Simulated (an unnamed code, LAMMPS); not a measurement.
# Hybrid functionals on amorphous 37Ga2O3-63Al2O3 (mol %) (135 atoms)

Wanted: a ladder of functionals for amorphous 37Ga2O3-63Al2O3 (mol %) (135 atoms) at one geometry.

Program: the unnamed code. Level of theory: Kohn-Sham DFT, PBE, PAW (set soft_2), plane waves. Results are calculated unless marked as measured.

## Step 1: The structure

The cell holds 135 atoms: 20 Ga, 34 Al and 81 O. Its edges and angles: a = 11.052 Å, b = 11.052 Å, c = 11.052 Å, α = 90.0°, β = 90.0°, γ = 90.0°. 135 atoms (20 Fe, 34 Al, 81 O) placed at random at 3.55 g/cm³, melted at 5000 K for 10 ps at fixed volume with the Morse and Coulomb pair potential with partial charges (Pedone, Malavasi, Menziani, Cormack and Segre, J. Phys. Chem. B 110, 11780 (2006)). Quenched from 5000 K to 300 K at 50 K/ps and fixed volume, held 10 ps at zero pressure, then minimised at fixed cell. Then Fe was replaced by Ga and the cell scaled by 1.006 (the potential has no terms for the new elements, so the cell is a start for a DFT relaxation).

Limits known from the start: The quench rate of 50 K/ps far exceeds what a furnace or splat quench reaches, so expect more defects and frozen-in strain than in a real sample. The network of bonds at the start is that of the classical potential that made the cell, and needn't be the one that DFT or experiment would give. The Brillouin zone is sampled at Γ only, in a cell whose shortest periodic width is 11 Å.

## Step 2: Making the structure

A classical potential supplies the starting structure, since it reaches far longer times than DFT.

This step: classical MD, Morse and Coulomb pair potential with partial charges (Pedone, Malavasi, Menziani, Cormack and Segre, J. Phys. Chem. B 110, 11780 (2006)) (LAMMPS 22 Jul 2025 - Update 4).

Contents of in.lmp:

```
# melt-quench of Fe20Al34O81
units metal
atom_style charge
boundary p p p
region box block 0 11.5921 0 11.5921 0 11.5921
create_box 3 box
mass 1 55.8450   # Fe
mass 2 26.9815   # Al
mass 3 15.9990   # O
create_atoms 1 random 20 18559 NULL overlap 1.5 maxtry 2000
create_atoms 2 random 34 18566 NULL overlap 1.5 maxtry 2000
create_atoms 3 random 81 18573 NULL overlap 1.5 maxtry 2000
pair_style hybrid/overlay pedone 5.5 coul/long 8.0
pair_coeff * * coul/long
pair_coeff 1 3 pedone 0.418981 1.620376 2.382183 2   # Fe-O
pair_coeff 2 3 pedone 0.361581 1.900442 2.164818 0.9   # Al-O
pair_coeff 3 3 pedone 0.042395 1.379316 3.618701 22   # O-O
set type 1 charge 1.8
set type 2 charge 1.8
set type 3 charge -1.2
kspace_style pppm 1.0e-4
neigh_modify delay 0 every 1 check yes
thermo_style custom step time temp pe press density
thermo_modify norm yes
timestep 0.002
thermo 100
min_style cg
minimize 1e-4 1e-4 200 2000
reset_timestep 0
velocity all create 5000 18560 mom yes dist gaussian
fix lim all nve/limit 0.05
fix lan all langevin 5000 5000 0.2 18561 zero yes
thermo 500
run 1000 post no
# [... 10 lines left out ...]
thermo 1666
fix md all npt temp 300 300 0.2 iso 0 0 2
run 5000 post no
unfix md
thermo 100
min_style cg
minimize 0 1e-3 2000 20000
write_dump all custom glass.dump id type xs ys zs modify sort id
```

Started as:

```bash
$ lmp -in in.lmp -log none -nocite
```

Numbers of over 12 decimals in the logs are rounded to 6 here.

The program printed:

```text
LAMMPS (22 Jul 2025 - Update 4)
Created orthogonal box = (0 0 0) to (11.5921 11.5921 11.5921)
Created 20 atoms
Created 34 atoms
Created 81 atoms
PPPM initialization ...
  G vector (1/distance) = 0.37661502
  grid = 12 12 12
  estimated relative force accuracy = 7.2306816e-05
   Step          Time           Temp          PotEng         Press         Density
         0   0              0             -2.5371587      770569.54      3.5500275
        70   0.14           0             -13.317404     -90319.236      3.5500275
Minimization stats:
  Stopping criterion = energy tolerance
[... 37 lines left out ...]
     56644   113.288        312.05723     -13.50154      -2565.5466      4.1651458
     58000   116            306.03789     -13.498876     -8654.0509      4.1702097
   Step          Time           Temp          PotEng         Press         Density
     58000   116            306.03789     -13.498881     -8659.6806      4.1702097
     58019   116.038        306.03789     -13.539615     -10958.247      4.1702097
Minimization stats:
  Stopping criterion = linesearch alpha is zero
  Energy initial, next-to-last, final =
      -13.498881056998  -13.5396147669435  -13.5396147669435
  Force two-norm initial, final = 14.444581 0.31346379
  Iterations, force evaluations = 19 67
```

## Step 3: Plane-wave single point

This run is the reference for what follows, at a cutoff of 420 eV.

Contents of input.yaml:

```yaml
crystal:
  lattice:
    - [11.05227, 0.0, 0.0]
    - [0.0, 11.05227, 0.0]
    - [0.0, 0.0, 11.05227]
  atoms:
    - { symbol: Ga, position: [0.68658, 0.85172, 0.46134] }
    - { symbol: Ga, position: [0.24557, 0.61432, 0.36859] }
    - { symbol: Ga, position: [0.29665, 0.25732, 0.38415] }
    - { symbol: Ga, position: [0.57792, 0.58848, 0.82249] }
    - { symbol: Ga, position: [0.08119, 0.40907, 0.68863] }
    - { symbol: Ga, position: [0.83518, 0.42967, 0.84084] }
    - { symbol: Ga, position: [0.2442, 0.77183, 0.15469] }
    - { symbol: Ga, position: [0.53756, 0.87658, 0.74113] }
    - { symbol: Ga, position: [0.7359, 0.53172, 0.31586] }
    - { symbol: Ga, position: [0.44797, 0.57124, 0.083] }
    - { symbol: Ga, position: [0.17653, 0.47641, 0.16834] }
    - { symbol: Ga, position: [0.38149, 0.77871, 0.51533] }
    - { symbol: Ga, position: [0.382, 0.52714, 0.6336] }
    - { symbol: Ga, position: [0.89557, 0.1312, 0.00293] }
    - { symbol: Ga, position: [0.4677, 0.8548, 0.01685] }
    - { symbol: Ga, position: [0.95944, 0.64707, 0.20402] }
    - { symbol: Ga, position: [0.85359, 0.72398, 0.73766] }
    - { symbol: Ga, position: [0.72509, 0.93239, 0.9376] }
    - { symbol: Ga, position: [0.29928, 0.42418, 0.88513] }
    - { symbol: Ga, position: [0.34666, 0.23388, 0.11563] }
    - { symbol: Al, position: [0.96343, 0.81874, 0.00517] }
    - { symbol: Al, position: [0.15094, 0.88551, 0.45808] }
    - { symbol: Al, position: [0.87338, 0.38627, 0.13544] }
    - { symbol: Al, position: [0.07366, 0.58911, 0.91626] }
    - { symbol: Al, position: [0.32679, 0.71743, 0.85477] }
    - { symbol: Al, position: [0.41281, 0.27811, 0.60683] }
    - { symbol: Al, position: [0.20939, 0.98884, 0.00764] }
    - { symbol: Al, position: [0.76609, 0.00699, 0.66264] }
    - { symbol: Al, position: [0.02723, 0.94447, 0.20738] }
    - { symbol: Al, position: [0.65074, 0.61599, 0.54005] }
    - { symbol: Al, position: [0.49009, 0.66492, 0.30396] }
    - { symbol: Al, position: [0.9402, 0.98479, 0.44453] }
    [... 97 atom lines left out ...]
    - { symbol: O, position: [0.96897, 0.65844, 0.01055] }
    - { symbol: O, position: [0.30752, 0.89751, 0.87301] }
    - { symbol: O, position: [0.80453, 0.37111, 0.28104] }
    - { symbol: O, position: [0.1832, 0.28204, 0.51284] }
    - { symbol: O, position: [0.89661, 0.61697, 0.36974] }
    - { symbol: O, position: [0.57173, 0.27119, 0.62075] }
kpoints:
  mp_grid: { grid: [1, 1, 1] }
hamiltonian:
  xc: pbe
scf:
  occupations: { method: fixed }
output:
  forces: true
  stress: true
  populations: true
  dos:
    method: { smearing: { sigma: 0.08 } }
    de: 0.1
    projected: { site_lists: { Al: [Al], Ga: [Ga], O: [O] } }
  eigenvalues: true
  write_density: true
  write_potential: true
  volumetric_format: npy
```

Started as:

```bash
$ dft run input.yaml --threads 4 --pin off --max-ram 8192MiB --backend cpu --events-out ev --progress --plain --runs-dir out
```

The program printed:

```text
Engine: dft, aarch64-unknown-linux-gnu
Pseudopotentials: kind: paw
Pseudopotential: Ga, paw, valence charge 13, recommended cutoff 420 eV (normal), Ga.paw
Pseudopotential: Al, paw, valence charge 3, recommended cutoff 420 eV (normal), Al.paw
Pseudopotential: O, paw, valence charge 6, recommended cutoff 420 eV (normal), O.paw
[... 5 lines on functional and potentials left out ...]
Crystal: 135 atoms, lattice volume = 1350.064 Å³
Basis set: ecut = 420 eV, 26529 PW (Γ), exchange–correlation on 150×150×150 points (8 copies of the dense FFT grid, shifted against one another)
Bands: 559, of which v1, the nominal top of the filled ones, is band 424 counted from 1 (423 counted from 0)
Symmetry: 1 space group operations
Space group: P1 (ITA 1), of the structure as read, at distance tolerance 1.1e-4 Å
k-points: 1
[... 7 lines on functional and potentials left out ...]
Initial density: superposition of atomic densities (neutral atoms: chi_scale 0, normalization atom), corrected by the library's trained network
Initial wavefunctions: pseudopotential atomic-orbital guess
Functional: x = pbe(κ = 0.804, μ = 0.219515), c = pbe(β = 0.066725)
SCF iter   1: F=—  HF=-140014.047215 eV  |F-HF|=—  |Δ(HF+E_count)|=         —  Δρ=2.66e-3  dr2=1.34e-1  ethr=1.77e-3  ⟨swp⟩=5.0  Hψ=1961  notcnv=0  defer=133
preconditioner: auto → Resta (q_TF=auto, 2.525 Å⁻¹)  ε∞=4.0  [insulator: Δε(μ)=2.496 eV  Ē_g=17.034 eV  n_scr=364 (ndim 8)  ℏωp=29.4 eV  f_vac=0.016  ε∞_Penn≈4.0]
SCF iter   2: F=—  HF=-140014.035301 eV  |F-HF|=—  |Δ(HF+E_count)|=   1.19e-2  Δρ=1.43e-3  dr2=3.13e-2  ethr=1.58e-5  ⟨swp⟩=2.0  Hψ=1068  notcnv=0  defer=133
SCF iter   3: F=—  HF=-140014.036537 eV  |F-HF|=—  |Δ(HF+E_count)|=   1.24e-3  Δρ=6.25e-4  dr2=7.93e-3  ethr=3.70e-6  ⟨swp⟩=3.0  Hψ=782  notcnv=0  defer=133
SCF iter   4: F=—  HF=-140014.035889 eV  |F-HF|=—  |Δ(HF+E_count)|=   6.47e-4  Δρ=2.05e-4  dr2=5.13e-4  ethr=9.36e-7  ⟨swp⟩=2.0  Hψ=781  notcnv=0  defer=133
SCF iter   5: F=—  HF=-140014.035914 eV  |F-HF|=—  |Δ(HF+E_count)|=   2.51e-5  Δρ=1.20e-4  dr2=1.59e-4  ethr=6.05e-8  ⟨swp⟩=2.0  Hψ=847  notcnv=0  defer=132
SCF iter   6: F=—  HF=-140014.035927 eV  |F-HF|=—  |Δ(HF+E_count)|=   1.26e-5  Δρ=2.68e-5  dr2=8.64e-6  ethr=1.87e-8  ⟨swp⟩=2.0  Hψ=840  notcnv=0  defer=129
SCF iter   7: F=—  HF=-140014.034444 eV  |F-HF|=—  |Δ(HF+E_count)|=   1.48e-3  Δρ=1.69e-5  dr2=3.01e-6  ethr=1.02e-9  ⟨swp⟩=2.0  Hψ=983  notcnv=0  defer=129
SCF iter   8: F=—  HF=-140014.034445 eV  |F-HF|=—  |Δ(HF+E_count)|=   9.68e-7  Δρ=5.88e-6  dr2=4.27e-7  ethr=3.56e-10  ⟨swp⟩=2.0  Hψ=821  notcnv=0  defer=129
SCF iter   9: F=—  HF=-140014.034445 eV  |F-HF|=—  |Δ(HF+E_count)|=   2.95e-7  Δρ=3.18e-6  dr2=1.16e-7  ethr=1.18e-11  ⟨swp⟩=20.0  Hψ=4999  notcnv=0
SCF iter  10: F=-140014.034445 eV  HF=-140014.034445 eV  |F-HF|=6.40e-10  |Δ(HF+E_count)|=   5.12e-9  Δρ=1.29e-6  dr2=1.89e-8  ethr=1.18e-11  ⟨swp⟩=8.0  Hψ=3030  notcnv=0
SCF 1 converged in 10 iterations: F = -140014.034445 eV  dr2 = 1.89e-8
  greatest PAW one-centre occupation: 0.998 electrons in one spin orbital (limit 2), on the Ga atom at site 19 (counted from 0), in its partial waves of l = 2
SCF converged after 10 iterations
Free energy (F): -140014.034445 eV
Harris-Foulkes:  -140014.034445 eV  (|F-HF|=6.40e-10)
Internal energy: -140014.034445 eV  (E = F + TS)
E sigma→0 (E₀):  -140014.034445 eV
Fermi energy:    7.543572 eV
--- Per-component energies (eV) ---
  E_band       = -799.830589
  E_kinetic    = 17616.005217
  E_local      = -76091.822321  (includes V_loc(G=0)·N_el)
  E_nonlocal   = 12898.034279
  E_hartree    = 33129.799281
  E_xc         = -8750.975809
  E_vxc        = -9837.201738  (∫ρ·V_xc dr)
  E_paw        = -68725.787923  (= ΣΔE_a)
  E_vpaw       = -11644.635655  (= ΣTr[D̂ρ^β])
  E_aug_tail   = 0.200520  (compensation charges beyond the density's cutoff)
  E_ewald      = -50089.487689
  E_smearing   = -0.000000  (= −TS)
  E_closure    = 0.000000  (closes the sum)
  Σ components = -140014.034445   (vs F -140014.034445, Δ=0.00e0)
--- Forces (eV/Å), atoms counted from 1 ---
  atom   1  Ga    -0.50189087    -0.02679081    -0.39447101
  atom   2  Ga     0.03298047     0.54154035     0.03144467
  atom   3  Ga     0.62407086    -1.21985390    -0.20548723
  atom   4  Ga    -0.63346263     0.18168317    -0.50847670
  atom   5  Ga     0.25561022     0.03550204     0.52250040
  atom   6  Ga     0.34251964    -0.41827088    -0.25516195
  atom   7  Ga    -0.17027594     0.19781028     0.18842143
  atom   8  Ga     0.10720124     0.22951341     0.11344795
  atom   9  Ga     0.07782959    -0.21360123     0.62168151
  atom  10  Ga    -0.47150921     0.77051426     0.22108748
  atom  11  Ga    -0.79519413    -0.19067764    -0.29299118
  atom  12  Ga    -0.42430101    -0.39426074     0.10967214
  atom  13  Ga    -0.31057872    -0.62923920     0.36019920
  atom  14  Ga    -1.55557430    -0.03245960    -0.94140099
[...]
atom 134  O     -0.56108443    -0.98462946    -2.02264207
  atom 135  O      0.02662954     0.28558423    -0.44190977
  max |Σ_I F_I| component: 6.05e-5 eV/Å
--- Stress (GPa, compression-positive) ---
        5.574706       0.441569      -1.231801
        0.441577       9.256436      -0.427658
       -1.231789      -0.427648       7.270280
  P = ⅓ Tr σ = 7.3671 GPa (73.671 kbar)
--- Band table (eV) ---
  k-point 0: bands = ["-12.0608", "-11.8446", "-11.7444", "-11.5668", [... 543 levels ...], "18.6589", "18.6849", "18.7339", "18.7557", "18.7681", "18.8189", "18.8871", "18.9476", "18.9576", "19.0218", "19.0999", "19.1110"]
--- Löwdin populations: 135 sites ---
  site symbol       q [e]
     0     Ga     11.9510
     1     Ga     11.9668
     2     Ga     11.9612
[...]
134      O      6.8550
  spilling = 0.005636 (of n_electrons = 848.000000)
```

Elapsed: 46 s, on 4 threads of Arm Neoverse V1, shared host; peak memory 2.2 GiB.

Reading the cycles: dr2 is the Hartree energy of the density residual (eV), the measure of convergence; HF is the Harris–Foulkes estimate of the energy, which meets the free energy F at convergence.

Numbers from this run:

```yaml
free_energy: -140014.0344 eV
free_energy_per_atom: -1037.1410 eV/atom
scf_cycles: 10
pressure: 7.367 GPa
r_m_s_force_component: 0.5968 eV/Å
longest_force: 2.318 eV/Å
fermi_energy: 7.544 eV
spacing_of_highest_filled_and_lowest_empty_level: 2.415 eV
spilling_of_the_projection: 0.005636
```

The r.m.s. force component of 0.60 eV/Å and the pressure of 7.4 GPa set the scale for the differences below.

[end of part 1 of 3]

[Logs are printed without paths, hosts, clocks, repeated set-up lines and the standing remarks that a program may print on its own settings, such as how far it seeks lower states.]

[Hosts, paths, dates, database ids (printed as entryN), source tags and the programs' standing remarks are cut or masked in the printed files.]
